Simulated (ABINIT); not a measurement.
# Beyond one shot: BaO (Fm-3m), part 3 of 3

How far does self-consistency move the gap of BaO (Fm-3m)?

ABINIT 10.8.3; PBE and many-body steps on it, plane waves. Known limits of the many-body steps: not at the basis limit; no spin-orbit coupling; coarse k mesh.

So far. Step 10 (evGW, cycle 1): Against G0W0 in ABINIT (4×4×4 mesh, 160 bands, screening to 195.9 eV, Godby-Needs plasmon pole), the gap moves by +0.619 eV. Step 13 (evGW, cycle 2): Against the cycle before, the gap moves by +0.072 eV.

The database entry behind the starting cell differs from later determinations by our own check (about 0.7 % short), so it need not match the best structure at ambient conditions.

## (15) Screening, 4×4×4 mesh, 160 bands, screening to 195.9 eV

This step: RPA screening on PBE from quasiparticle energies, plane waves, norm-conserving pseudopotentials.

run.abi

```
acell 3*1.0 Angstrom
rprim 
  -0.000000000000 2.750000000000 2.750000000000
  2.750000000000 -0.000000000000 2.750000000000
  2.750000000000 2.750000000000 -0.000000000000
ntypat 2
znucl 56 8
natom 2
typat 1 2
xred 
  0.000000000000 0.000000000000 0.000000000000
  0.500000000000 0.500000000000 0.500000000000
pp_dirpath "pseudos"
pseudos "Ba.upf, O.upf"
ecut 36
ngkpt 4 4 4
nshiftk 1
shiftk 0 0 0
kptopt 1
chksymbreak 0
istwfk *1
occopt 1
irdwfk 1
optdriver 3
nband 160
ecuteps 7.2
inclvkb 2
awtr 1
symchi 1
irdqps 1
gwcalctyp 10
nqptdm 7
qptdm 
  0.2500000000 0.0000000000 0.0000000000
  0.5000000000 0.0000000000 0.0000000000
  0.2500000000 0.2500000000 0.0000000000
  0.5000000000 0.2500000000 0.0000000000
  -0.2500000000 0.2500000000 0.0000000000
  0.5000000000 0.5000000000 0.0000000000
  -0.2500000000 0.5000000000 0.2500000000
indata_prefix "in"
outdata_prefix "out"
tmpdata_prefix "tmp"
```

mrgscr.stdin

```
2
merged
q0_SCR
out_SCR
1
```

Command:

```sh
OMP_NUM_THREADS=1 mpirun -n 4 abinit run.abi > log; mrgscr < mrgscr.stdin
```

Output:

```text
.Version 10.8.3 of ABINIT. v10.8.2 released Aug 2026.

 Symmetries : space group Fm -3 m (#225); Bravais cF (face-center cubic)
[... echo of the input left out ...]
== DATASET  1 ==================================================================
-   mpi_nproc: 4, omp_nthreads: 1 (-1 if OMP is not activated)

--- !DatasetInfo
iteration_state: {dtset: 1, }
dimensions: {natom: 2, nkpt: 8, mband: 160, nsppol: 1, nspinor: 1, nspden: 1, mpw: 2914, }
cutoff_energies: {ecut:  36.0, pawecutdg:  -1.0, }
[...]
q-point number  1        q = ( 0.250000, 0.000000, 0.000000) [r.l.u.]
--------------------------------------------------------------------------------
[... chi0 elements left out ...]
  Average fulfillment of the sum rule on Im[epsilon] for q-point    2 :    109.10  [%]

--------------------------------------------------------------------------------
  q-point number  2        q = ( 0.500000, 0.000000, 0.000000) [r.l.u.]
--------------------------------------------------------------------------------
[... chi0 elements left out ...]
  Average fulfillment of the sum rule on Im[epsilon] for q-point    3 :    102.64  [%]

 [... 5 further q-points ...]
```

The job ended after 32 s (4 MPI ranks of Arm Neoverse V1, shared host; peak memory 0.99 GiB).

Numbers from this step:

| Property | Result |
| --- | --- |
| plasma frequency | 23.03 eV |
| plane waves in the screening matrix | 259 |

This screening reads the quasiparticle levels of the cycle before.

## (16) evGW, cycle 3

This step: evGW on PBE, plane waves, norm-conserving pseudopotentials.

Edit run.abi of step 15 so:

```diff
@@ -23,12 +23,10 @@
 irdwfk 1
-optdriver 3
+optdriver 4
 nband 160
-ecuteps 7.2
-inclvkb 2
-awtr 1
-symchi 1
-irdqps 1
 gwcalctyp 10
-nqptdm 7
-qptdm 
+ecutsigx 36
+symsigma 1
+nkptgw 8
+kptgw 
+  0.0000000000 0.0000000000 0.0000000000
   0.2500000000 0.0000000000 0.0000000000
@@ -40,2 +38,15 @@
   -0.2500000000 0.5000000000 0.2500000000
+bdgw 
+  1 14
+  1 14
+  1 14
+  1 14
+  1 14
+  1 14
+  1 14
+  1 14
+ecuteps 7.2
+irdscr 1
+ppmodel 1
+irdqps 1
 indata_prefix "in"
```

Command:

```sh
OMP_NUM_THREADS=1 mpirun -n 4 abinit run.abi > log
```

Output:

```text
.Version 10.8.3 of ABINIT. v10.8.2 released Aug 2026.

 Symmetries : space group Fm -3 m (#225); Bravais cF (face-center cubic)
[... echo of the input left out ...]
== DATASET  1 ==================================================================
-   mpi_nproc: 4, omp_nthreads: 1 (-1 if OMP is not activated)

--- !DatasetInfo
iteration_state: {dtset: 1, }
dimensions: {natom: 2, nkpt: 8, mband: 160, nsppol: 1, nspinor: 1, nspden: 1, mpw: 2914, }
cutoff_energies: {ecut:  36.0, pawecutdg:  -1.0, }
[...]
.  kptgw no:  3; Maximum DeltaE = (  -0.023  -0.192) for band index:  2
[...]
.  kptgw no:  7; Maximum DeltaE = (  -0.510   0.029) for band index:  1
.  kptgw no:  8; Maximum DeltaE = (   0.615   0.096) for band index:  1

== END DATASET(S) ==============================================================
================================================================================

 -outvars: echo values of variables after computation  --------
           etotal      0.0000000000E+00
            nband         160
             nkpt           8
          spgroup         225
 [... the other variables as echoed above ...]

 Calculation completed.
```

Wall time 5 min (4 MPI ranks); peak memory 1.2 GiB.

Numbers from this step:

```
quasiparticle gap on the mesh                         : 3.633 eV
gap of the density functional on the mesh             : 1.938 eV
k of the valence top                                  : 0.5, 0.5, 0
k of the conduction bottom                            : 0.5, 0.5, 0
least direct quasiparticle gap on the computed points : 3.633 eV
```

Against the cycle before, the gap moves by +0.012 eV.

## (17) Screening, 4×4×4 mesh, 160 bands, screening to 195.9 eV

This step: RPA screening on PBE, plane waves, norm-conserving pseudopotentials.

run.abi

```
acell 3*1.0 Angstrom
rprim 
  -0.000000000000 2.750000000000 2.750000000000
  2.750000000000 -0.000000000000 2.750000000000
  2.750000000000 2.750000000000 -0.000000000000
ntypat 2
znucl 56 8
natom 2
typat 1 2
xred 
  0.000000000000 0.000000000000 0.000000000000
  0.500000000000 0.500000000000 0.500000000000
pp_dirpath "pseudos"
pseudos "Ba.upf, O.upf"
ecut 36
ngkpt 4 4 4
nshiftk 1
shiftk 0 0 0
kptopt 1
chksymbreak 0
istwfk *1
occopt 1
irdwfk 1
optdriver 3
nband 160
ecuteps 7.2
inclvkb 2
awtr 1
symchi 1
gwcalctyp 10
mbpt_sciss 2.002 eV
nqptdm 1
qptdm 
  0 0 0
indata_prefix "in"
outdata_prefix "out"
tmpdata_prefix "tmp"
```

Output:

```text
.Version 10.8.3 of ABINIT. v10.8.2 released Aug 2026.

 Symmetries : space group Fm -3 m (#225); Bravais cF (face-center cubic)
[... echo of the input left out ...]
== DATASET  1 ==================================================================
-   mpi_nproc: 4, omp_nthreads: 1 (-1 if OMP is not activated)

--- !DatasetInfo
iteration_state: {dtset: 1, }
dimensions: {natom: 2, nkpt: 8, mband: 160, nsppol: 1, nspinor: 1, nspden: 1, mpw: 2914, }
cutoff_energies: {ecut:  36.0, pawecutdg:  -1.0, }
[...]
[... chi0 elements left out ...]
 For q-point:  0.000010 0.000020 0.000030
  dielectric constant =   3.4960
  dielectric constant without local fields =   3.8638

  Average fulfillment of the sum rule on Im[epsilon] for q-point    1 :     94.49  [%]
[... wings left out ...]
== END DATASET(S) ==============================================================
================================================================================

 -outvars: echo values of variables after computation  --------
           etotal      0.0000000000E+00
            nband         160
             nkpt           8
          spgroup         225
 [... the other variables as echoed above ...]

 Calculation completed.
```

Elapsed: 6.4 s, on 4 MPI ranks; peak memory 0.99 GiB.

Numbers from this step:

- ε∞ with local fields, on this mesh, along the program's q direction: 3.496
- the same without local fields: 3.864
- plasma frequency: 23.03 eV
- plane waves in the screening matrix: 259

This screening uses the functional's bands under a rigid shift, the mean opening of the cycle before.

## (18) Screening, 4×4×4 mesh, 160 bands, screening to 195.9 eV

This step: RPA screening on PBE from quasiparticle energies, plane waves, norm-conserving pseudopotentials.

Edit run.abi of step 17 so:

```diff
@@ -29,7 +29,13 @@
 symchi 1
+irdqps 1
 gwcalctyp 10
-mbpt_sciss 2.002 eV
-nqptdm 1
+nqptdm 7
 qptdm 
-  0 0 0
+  0.2500000000 0.0000000000 0.0000000000
+  0.5000000000 0.0000000000 0.0000000000
+  0.2500000000 0.2500000000 0.0000000000
+  0.5000000000 0.2500000000 0.0000000000
+  -0.2500000000 0.2500000000 0.0000000000
+  0.5000000000 0.5000000000 0.0000000000
+  -0.2500000000 0.5000000000 0.2500000000
 indata_prefix "in"
```

mrgscr.stdin is that of step 15.

Command:

```sh
OMP_NUM_THREADS=1 mpirun -n 4 abinit run.abi > log; mrgscr < mrgscr.stdin
```

Output:

```text
.Version 10.8.3 of ABINIT. v10.8.2 released Aug 2026.

 Symmetries : space group Fm -3 m (#225); Bravais cF (face-center cubic)
[... echo of the input left out ...]
== DATASET  1 ==================================================================
-   mpi_nproc: 4, omp_nthreads: 1 (-1 if OMP is not activated)

--- !DatasetInfo
iteration_state: {dtset: 1, }
dimensions: {natom: 2, nkpt: 8, mband: 160, nsppol: 1, nspinor: 1, nspden: 1, mpw: 2914, }
cutoff_energies: {ecut:  36.0, pawecutdg:  -1.0, }
[...]
q-point number  1        q = ( 0.250000, 0.000000, 0.000000) [r.l.u.]
--------------------------------------------------------------------------------
[... chi0 elements left out ...]
  Average fulfillment of the sum rule on Im[epsilon] for q-point    2 :    109.17  [%]

--------------------------------------------------------------------------------
  q-point number  2        q = ( 0.500000, 0.000000, 0.000000) [r.l.u.]
--------------------------------------------------------------------------------
[... chi0 elements left out ...]
  Average fulfillment of the sum rule on Im[epsilon] for q-point    3 :    102.70  [%]

 [... 5 further q-points ...]
```

Elapsed: 33 s, on 4 MPI ranks; peak memory 1 GiB.

This step gave:

```yaml
plasma_frequency: 23.03 eV
plane_waves_in_the_screening_matrix: 259
```

This screening reads the quasiparticle levels of the cycle before.

## (19) evGW, cycle 4

This step: evGW on PBE, plane waves, norm-conserving pseudopotentials.

Edit run.abi of step 18 so:

```diff
@@ -23,12 +23,10 @@
 irdwfk 1
-optdriver 3
+optdriver 4
 nband 160
-ecuteps 7.2
-inclvkb 2
-awtr 1
-symchi 1
-irdqps 1
 gwcalctyp 10
-nqptdm 7
-qptdm 
+ecutsigx 36
+symsigma 1
+nkptgw 8
+kptgw 
+  0.0000000000 0.0000000000 0.0000000000
   0.2500000000 0.0000000000 0.0000000000
@@ -40,2 +38,15 @@
   -0.2500000000 0.5000000000 0.2500000000
+bdgw 
+  1 14
+  1 14
+  1 14
+  1 14
+  1 14
+  1 14
+  1 14
+  1 14
+ecuteps 7.2
+irdscr 1
+ppmodel 1
+irdqps 1
 indata_prefix "in"
```

Command:

```sh
OMP_NUM_THREADS=1 mpirun -n 4 abinit run.abi > log
```

Output:

```text
.Version 10.8.3 of ABINIT. v10.8.2 released Aug 2026.

 Symmetries : space group Fm -3 m (#225); Bravais cF (face-center cubic)
[... echo of the input left out ...]
== DATASET  1 ==================================================================
-   mpi_nproc: 4, omp_nthreads: 1 (-1 if OMP is not activated)

--- !DatasetInfo
iteration_state: {dtset: 1, }
dimensions: {natom: 2, nkpt: 8, mband: 160, nsppol: 1, nspinor: 1, nspden: 1, mpw: 2914, }
cutoff_energies: {ecut:  36.0, pawecutdg:  -1.0, }
[...]
.  kptgw no:  3; Maximum DeltaE = (  -0.022  -0.177) for band index:  2
[...]
.  kptgw no:  7; Maximum DeltaE = (   0.291  -0.248) for band index:  2
.  kptgw no:  8; Maximum DeltaE = (  -0.495  -0.007) for band index:  1

== END DATASET(S) ==============================================================
================================================================================

 -outvars: echo values of variables after computation  --------
           etotal      0.0000000000E+00
            nband         160
             nkpt           8
          spgroup         225
 [... the other variables as echoed above ...]

 Calculation completed.
```

Run time: 5 min. Hardware: 4 MPI ranks; peak memory 1.2 GiB.

Numbers from this step:

```yaml
quasiparticle_gap_on_the_mesh: 3.635 eV
gap_of_the_density_functional_on_the_mesh: 1.938 eV
k_of_the_valence_top: 0.5, 0.5, 0
k_of_the_conduction_bottom: 0.5, 0.5, 0
least_direct_quasiparticle_gap_on_the_computed_points: 3.635 eV
```

Against the cycle before, the gap moves by +0.002 eV.

## (20) Side by side

Times are wall times on 4 MPI ranks of Arm Neoverse V1, shared host, good to a factor of about two. A run's time includes the screening step that it read.

```
           run   mesh  bands  screening cutoff (eV)  DFT gap (eV)  gap on the mesh (eV)  direct (eV)  ε∞ used     time
          G0W0  4×4×4    160                  195.9         1.938                 2.930        2.930     4.17     55 s
evGW0, cycle 1  4×4×4    160                  195.9         1.938                 3.184        3.184     4.17  5.6 min
evGW0, cycle 2  4×4×4    160                  195.9         1.938                 3.140        3.140     4.17  5.6 min
evGW0, cycle 3  4×4×4    160                  195.9         1.938                 3.134        3.134     4.17  5.6 min
 evGW, cycle 1  4×4×4    160                  195.9         1.938                 3.549        3.549     3.63  5.6 min
 evGW, cycle 2  4×4×4    160                  195.9         1.938                 3.621        3.621     3.52  5.6 min
 evGW, cycle 3  4×4×4    160                  195.9         1.938                 3.633        3.633     3.50  5.6 min
 evGW, cycle 4  4×4×4    160                  195.9         1.938                 3.635        3.635     3.50  5.6 min
```

## (21) What came out

| Item | Value |
| --- | --- |
| G0W0 | 2.930 eV |
| evGW0, cycle 1 | 3.184 eV |
| evGW0, cycle 2 | 3.140 eV |
| evGW0, cycle 3 | 3.134 eV |
| evGW, cycle 1 | 3.549 eV |
| evGW, cycle 2 | 3.621 eV |
| evGW, cycle 3 | 3.633 eV |
| evGW, cycle 4 | 3.635 eV |
| known limits | not at the basis limit; no spin-orbit coupling; coarse k mesh |

In words: Only the bands that the input lists are updated; the others, empty or deep, keep the functional's energies or take a rigid shift. The evGW loop starts from the last levels of evGW0, so its cycles and time come on top of those. evGW0 ends at 3.13 eV, +0.20 eV from G0W0, after 3 cycles that took 15 min beside the first screening; the last moved the gap by 0.006 eV. evGW ends at 3.63 eV, +0.71 eV from G0W0, after 4 cycles that took 22 min beside the first screening; the last moved the gap by 0.002 eV. The first cycle of evGW0 takes the full correction, without the factor Z, so it overshoots the one-shot value. Bands and cutoff are finite, so the gap is not at the basis limit. The miss can reach some tenths of an eV and take either sign; the mesh is an error of its own. The 4×4×4 mesh is coarse for this cell, which bears on the long-range parts of exchange and screening. In the updated screening the q = 0 part is built from Kohn-Sham bands under a rigid shift, the other q from the quasiparticle levels. The many-body steps are scalar-relativistic: spin-orbit coupling is not in them.

[Paths, hosts, dates, memory and timing lines, banners, echoed tables and standing remarks are left out of the program output.]

[Logs are printed without paths, hosts, clocks, repeated set-up lines and the standing remarks that a program may print on its own settings, such as how far it seeks lower states.]

[Runs of the session that timed out or met a known fault of the program may be left out.]

[Hosts, paths, dates, database ids (printed as entryN), source tags and the programs' standing remarks are cut or masked in the printed files.]

[G0W0 gaps are taken among the corrected bands and points alone; a level outside them can change the order at an edge.]

[Where the unnamed code stands beside ABINIT at settings called matched, ABINIT's density can come from a denser mesh and the files from another edition; pairs whose starting gaps differed by over 0.03 eV were left out, so agreement reads better than it is.]
